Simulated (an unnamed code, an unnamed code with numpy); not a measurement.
# Band extrema and thermoelectric coefficients of H, part 2 of 3

Aim: where do the bands of H have their extrema, how heavy are electrons and holes, and what Seebeck coefficient follows?

unnamed code; DFT PBEsol, scalar-relativistic, plane waves, norm-conserving pseudopotentials.

So far, gap on the ground-state mesh (eV): step 2 (a first look on a coarse mesh) 8.75; step 3 (relaxation) 8.88; step 5 (tight relaxation) 9.00. The relaxed cell has a = 3.524, c = 4.518 Å (conventional setting).

## (6) Band mesh and path

A mesh of 16×16×16 points at fixed density shows where the extrema lie and feeds the interpolation.

File input.yaml:

```yaml
crystal:
  lattice:
    - [-1.7621006045, 1.7621006045, 2.258927576]
    - [1.7621006045, -1.7621006045, 2.258927576]
    - [1.7621006045, 1.7621006045, -2.258927576]
  atoms:
    - { symbol: H, position: [0.9160854868, 0.9160854868, 0.0] }
    - { symbol: H, position: [0.0839145132, 0.0839145132, 0.0] }
kpoints:
  mp_grid: { grid: [10, 10, 10] }
  band_path:
    path:
      - [[0.0, 0.0, 0.0], [0.0, 0.0, 0.5], [0.25, 0.25, 0.25], [0.0, 0.5, 0.0], [0.0, 0.0, 0.0], [0.5, 0.5, -0.5], [0.40212367, 0.59787633, -0.40212367]]
      - [[-0.40212367, 0.40212367, 0.40212367], [0.0, 0.0, 0.0]]
      - [[0.0, 0.0, 0.5], [-0.30424734, 0.30424734, 0.5]]
      - [[0.5, 0.5, -0.30424734], [0.5, 0.5, -0.5]]
    npoints: 8
hamiltonian:
  xc: pbesol
  pseudopotentials: { kind: nc }
scf:
  occupations: { method: gaussian, width: 0.01 }
  n_extra_bands: 8
output:
  eigenvalues: true
  boltztrap: { nscf_kmesh: [16, 16, 16] }
checkpoint:
  read: start.run
  write: ck
  compress: false
  write_wavefunctions: false
  write_every: 100000
```

On the command line:

```console
$ dft run input.yaml --threads 4 --pin off --max-ram 9216MiB --backend cpu --events-out ev --progress --plain --runs-dir out
```

Numbers of over 12 decimals in the logs are rounded to 6 here.

The program printed:

```text
Warning: checkpoint.read: basis.xc_grid differs: saved 2, current 1 (points along each axis for each point of the dense box; where the key is left out runs that use forces, runs that use the stress, dielectric runs by a finite field, finite-displacement phonons, runs of phonons.displacement_patterns under a GGA or a meta-GGA, phonons by method: dfpt, dielectric runs by the response, runs on support functions, runs on [...]
[...]
Crystal: 2 atoms, lattice volume = 28.056 Å³
Basis set: ecut = 979.609905 eV, 1987 PW (Γ)
Bands: 9, of which v1, the nominal top of the filled ones, is band 1 counted from 1 (0 counted from 0)
Symmetry: 16 space group operations
[...]
k-points: 102 of 1000
[...]
SCF iter   2: F=-31.232243 eV  HF=-31.232243 eV  |F-HF|=5.51e-13  |Δ(HF+E_count)|=   1.40e-9  Δρ=1.32e-7  dr2=3.72e-12  ethr=1.00e-12  ⟨swp⟩=3.8  Hψ=2085  notcnv=0
SCF 1 converged in 2 iterations: F = -31.232243 eV  dr2 = 3.72e-12
NSCF: frozen V_eff on 76 k-points
[...]
SCF converged after 2 iterations
Free energy (F): -31.232243 eV
[...]
Internal energy: -31.232243 eV  (E = F + TS)
E sigma→0 (E₀):  -31.232243 eV
Fermi energy:    -3.735657 eV
[...]
--- Band table (eV; the first three rows and the last of 102) ---
[...]
```

Wall time 12 s (4 threads of Intel Xeon at 2.50GHz (Skylake/Cascade Lake), shared host); peak memory 0.42 GiB; 20 s of CPU time.

Electronic bands along the path, in eV, zero at the Fermi level of the run; v1 is the highest filled band, c1 the lowest empty one:

| point | v1 | c1 | c2 |
| --- | --- | --- | --- |
| Γ | -6.26 | 8.13 | 11.53 |
| halfway | -5.62 | 6.96 | 9.88 |
| X | -4.87 | 6.22 | 8.80 |
| halfway | -4.84 | 6.67 | 7.45 |
| P | -4.81 | 6.75 | 8.04 |
| halfway | -4.95 | 5.19 | 9.30 |
| N | -5.08 | 4.50 | 11.48 |
| halfway | -5.73 | 6.20 | 11.89 |
| Γ | -6.26 | 8.13 | 11.53 |
| halfway | -5.44 | 5.57 | 13.01 |
| M | -4.50 | 5.15 | 10.39 |
| halfway | -4.51 | 5.25 | 9.54 |
| S | -4.57 | 5.55 | 8.32 |
| jump to S0 | -4.57 | 5.55 | 8.32 |
| halfway | -5.47 | 6.75 | 8.67 |
| Γ | -6.26 | 8.13 | 11.53 |
| jump to X | -4.87 | 6.22 | 8.80 |
| halfway | -4.78 | 6.76 | 7.53 |
| R | -4.61 | 5.95 | 8.39 |
| jump to G | -4.61 | 5.95 | 8.39 |
| halfway | -4.53 | 5.35 | 9.53 |
| M | -4.50 | 5.15 | 10.39 |

The electronic bands as a text plot (rows in eV, shown from -6.3 to 6.8 only; labels by their first letter):

```
    6.5 |     +++ ++  +                          +++     ++ +
    6.0 |        +     +       +      ++        +            +
    5.4 |               +     +         ++   +++              +++
    4.9 |                ++ ++            +++
    4.3 |                  +
    3.8 |
    3.2 |
    2.7 |
    2.2 |
    1.6 |
    1.1 |
    0.5 |
    0.0 |
   -0.6 |
   -1.1 |
   -1.6 |
   -2.2 |
   -2.7 |
   -3.3 |
   -3.8 |
   -4.4 |                                  *****             ****
   -4.9 |      **************            **     ***      ****
   -5.4 |    **              **         *          *
   -6.0 |****                  *********            *****
         Γ       X    P    N       Γ        M S|S      Γ|X  R|G M
```

The path shows an indirect gap of 9.00 eV (valence top at M, conduction bottom at N). The least direct gap is 9.57 eV.

## (7) Locating the extrema

An extremum need not lie on a mesh point. Small steps around each candidate give slope and curvature, and a Newton step moves towards the true extremum.

input.yaml, the sections that differ from step 6:

```yaml
kpoints:
  mp_grid: { grid: [10, 10, 10] }
output:
  eigenvalues: true
  eigenstates:
    kpoints:
      - [0.375, 0.375, -0.375]
      - [0.355183368, 0.394816632, -0.355183368]
      - [0.394816632, 0.355183368, -0.355183368]
      - [0.400403962, 0.400403962, -0.400403962]
      - [0.375, 0.375, -0.346975051]
      - [0.346975051, 0.403024949, -0.375]
      - [0.378950839, 0.406975788, -0.378950839]
      - [0.343024212, 0.371049161, -0.343024212]
      - [0.406975788, 0.378950839, -0.378950839]
      - [0.371049161, 0.343024212, -0.343024212]
      - [0.394816632, 0.355183368, -0.394816632]
      - [0.355183368, 0.394816632, -0.394816632]
      - [0.349596038, 0.349596038, -0.349596038]
      - [0.375, 0.375, -0.403024949]
      - [0.403024949, 0.346975051, -0.375]
      - [0.371049161, 0.343024212, -0.371049161]
      - [0.406975788, 0.378950839, -0.406975788]
      - [0.343024212, 0.371049161, -0.371049161]
      - [0.378950839, 0.406975788, -0.406975788]
# crystal, hamiltonian, scf, checkpoint: as in step 6
```

The program printed:

```text
[...]
Crystal: 2 atoms, lattice volume = 28.056 Å³
Basis set: ecut = 979.609905 eV, 1987 PW (Γ)
Bands: 9, of which v1, the nominal top of the filled ones, is band 1 counted from 1 (0 counted from 0)
Symmetry: 16 space group operations
[...]
k-points: 102 of 1000
[...]
SCF iter   2: F=-31.232243 eV  HF=-31.232243 eV  |F-HF|=5.51e-13  |Δ(HF+E_count)|=   1.40e-9  Δρ=1.32e-7  dr2=3.72e-12  ethr=1.00e-12  ⟨swp⟩=3.8  Hψ=2085  notcnv=0
SCF 1 converged in 2 iterations: F = -31.232243 eV  dr2 = 3.72e-12
[...]
SCF converged after 2 iterations
Free energy (F): -31.232243 eV
[...]
Internal energy: -31.232243 eV  (E = F + TS)
E sigma→0 (E₀):  -31.232243 eV
Fermi energy:    -3.735657 eV
[...]
--- Band table (eV; the first three rows and the last of 102) ---
[...]
```

Elapsed: 5.4 s, on 4 threads; peak memory 0.34 GiB.

## (8) Locating the extrema

input.yaml, the sections that differ from step 7:

```yaml
output:
  eigenvalues: true
  eigenstates:
    kpoints:
      - [0.386567324, 0.386567324, -0.386567324]
      - [0.37996178, 0.393172868, -0.37996178]
      - [0.393172868, 0.37996178, -0.37996178]
      - [0.395035311, 0.395035311, -0.395035311]
      - [0.386567324, 0.386567324, -0.377225674]
      - [0.377225674, 0.395908974, -0.386567324]
      - [0.38788427, 0.39722592, -0.38788427]
      - [0.375908728, 0.385250378, -0.375908728]
      - [0.39722592, 0.38788427, -0.38788427]
      - [0.385250378, 0.375908728, -0.375908728]
      - [0.393172868, 0.37996178, -0.393172868]
      - [0.37996178, 0.393172868, -0.393172868]
      - [0.378099337, 0.378099337, -0.378099337]
      - [0.386567324, 0.386567324, -0.395908974]
      - [0.395908974, 0.377225674, -0.386567324]
      - [0.385250378, 0.375908728, -0.385250378]
      - [0.39722592, 0.38788427, -0.39722592]
      - [0.375908728, 0.385250378, -0.385250378]
      - [0.38788427, 0.39722592, -0.39722592]
# crystal, kpoints, hamiltonian, scf, checkpoint: as in step 7
```

The program printed:

```text
[...]
Crystal: 2 atoms, lattice volume = 28.056 Å³
Basis set: ecut = 979.609905 eV, 1987 PW (Γ)
Bands: 9, of which v1, the nominal top of the filled ones, is band 1 counted from 1 (0 counted from 0)
Symmetry: 16 space group operations
[...]
k-points: 102 of 1000
[...]
SCF iter   2: F=-31.232243 eV  HF=-31.232243 eV  |F-HF|=5.51e-13  |Δ(HF+E_count)|=   1.40e-9  Δρ=1.32e-7  dr2=3.72e-12  ethr=1.00e-12  ⟨swp⟩=3.8  Hψ=2085  notcnv=0
SCF 1 converged in 2 iterations: F = -31.232243 eV  dr2 = 3.72e-12
[...]
SCF converged after 2 iterations
Free energy (F): -31.232243 eV
[...]
Internal energy: -31.232243 eV  (E = F + TS)
E sigma→0 (E₀):  -31.232243 eV
Fermi energy:    -3.735657 eV
[...]
--- Band table (eV; the first three rows and the last of 102) ---
[...]
```

Run time: 4.8 s. Hardware: 4 threads; peak memory 0.34 GiB.

## (9) Effective masses

Central differences along 13 directions give the curvature at each extremum. Two step lengths are used, which the caption names.

input.yaml, the sections that differ from step 8:

```yaml
output:
  eigenvalues: true
  eigenstates:
    kpoints:
      - [0.0, -0.5, 0.0]
      - [-0.002243576, -0.497756424, 0.002243576]
      - [0.002243576, -0.502243576, 0.002243576]
      - [0.002876156, -0.497123844, -0.002876156]
      - [0.0, -0.5, 0.003172896]
      - [-0.003172896, -0.496827104, 0.0]
      - [0.000447301, -0.496379803, -0.000447301]
      - [-0.003620197, -0.500447301, 0.003620197]
      [... 204 more points cut here ...]
# crystal, kpoints, hamiltonian, scf, checkpoint: as in step 8
```

The program printed:

```text
[...]
Crystal: 2 atoms, lattice volume = 28.056 Å³
Basis set: ecut = 979.609905 eV, 1987 PW (Γ)
Bands: 9, of which v1, the nominal top of the filled ones, is band 1 counted from 1 (0 counted from 0)
Symmetry: 16 space group operations
[...]
k-points: 102 of 1000
[...]
SCF iter   2: F=-31.232243 eV  HF=-31.232243 eV  |F-HF|=5.51e-13  |Δ(HF+E_count)|=   1.40e-9  Δρ=1.32e-7  dr2=3.72e-12  ethr=1.00e-12  ⟨swp⟩=3.8  Hψ=2085  notcnv=0
SCF 1 converged in 2 iterations: F = -31.232243 eV  dr2 = 3.72e-12
[...]
SCF converged after 2 iterations
Free energy (F): -31.232243 eV
[...]
Internal energy: -31.232243 eV  (E = F + TS)
E sigma→0 (E₀):  -31.232243 eV
Fermi energy:    -3.735657 eV
[...]
--- Band table (eV; the first three rows and the last of 102) ---
[...]
```

Run time: 9.5 s. Hardware: 4 threads; peak memory 0.36 GiB.

This step gave:

```yaml
gap: 8.999 eV
least_direct_gap_at_the_extrema: 9.575 eV
```

Principal masses from central differences at 0.008 and 0.03 1/Å; none where several bands meet, where no mass tensor could be fitted or where the gap at the point is too small for a parabola. Band extrema:

| band | point | k1 | k2 | k3 | valleys in the zone | degeneracy | E - E_VBM (eV) | direct gap there (eV) | m1 (m_e) | m2 (m_e) | m3 (m_e) | DOS mass of one valley (m_e) | conductivity mass (m_e) | non-parabolicity (1/eV) |
| --- | --- | --- | --- | --- | --- | --- | --- | --- | --- | --- | --- | --- | --- | --- |
| conduction | N | 0 | -0.5 | 0 | 4 | 1 | 8.999 | 9.575 | 0.535 | 1.08 | 1.46 | 0.943 | 0.861 | - |
| conduction | Γ-M 0.78 | 0.3878 | 0.3878 | -0.3878 | 2 | 1 | 9.571 | 9.804 | 1.58 | 4.04 | 4.04 | 2.95 | 2.66 | - |
| valence | M | -0.5 | -0.5 | -0.5 | 1 | 1 | 0 | 9.647 | 1.51 | 7.62 | 7.62 | 4.44 | 3.24 | - |
| valence | P | 0.25 | 0.25 | 0.25 | 2 | 1 | -0.307 | 11.55 | 4.22 | 4.22 | 11.3 | 5.86 | 5.33 | - |

Cartesian directions of the cell. Directional masses, by row:

| band | point | branch from the edge | offset from the edge (eV) | m along 100 (m_e) | m along 010 (m_e) | m along 001 (m_e) | m along 110 (m_e) | m along 101 (m_e) | m along 011 (m_e) | m along 111 (m_e) |
| --- | --- | --- | --- | --- | --- | --- | --- | --- | --- | --- |
| conduction | N | 1 | 0 | 0.991 | 1.08 | 0.647 | 1.03 | 0.554 | 0.808 | 0.661 |
| conduction | Γ-M 0.78 | 1 | 0 | 4.05 | 4.05 | 1.58 | 4.04 | 2.27 | 2.27 | 2.66 |
| valence | M | 1 | 0 | 7.58 | 7.58 | 1.51 | 7.72 | 2.52 | 2.52 | 3.23 |
| valence | P | 1 | 0 | 4.22 | 4.22 | 11.4 | 4.22 | 6.15 | 6.15 | 5.32 |

The band alignment (eV, zero at the valence-band maximum):

|  | energy (eV) |
| --- | --- |
| conduction N | 9.00 |
| conduction Γ-M 0.78 | 9.57 |
| valence M | 0.00 |
| valence P | -0.31 |

The refined gap is 8.999 eV, within a few meV of the value on the ground-state mesh.

## (10) Transport from the interpolated bands

Boltzmann transport with one relaxation time: doping only moves the chemical potential, and τ drops out of the Seebeck and Hall coefficients.

This step: DFT PBEsol, scalar-relativistic, plane waves, norm-conserving pseudopotentials (unnamed code with numpy post-processing).

Numbers from this step:

| Quantity | Value |
| --- | --- |
| hole density-of-states mass at 300 K | 4.49 m_e, all valleys |
| electron density-of-states mass at 300 K | 2.41 m_e, all valleys; rough where light |
| gap used | 8.999 eV |

(Part 2 of 3 ends here.)

[Launcher and loader lines and one remark on files are left out of these logs.]

[Logs are printed without paths, hosts, clocks, repeated set-up lines and the standing remarks that a program may print on its own settings, such as how far it seeks lower states.]

[Hosts, paths, dates, database ids (printed as entryN), source tags and the programs' standing remarks are cut or masked in the printed files.]
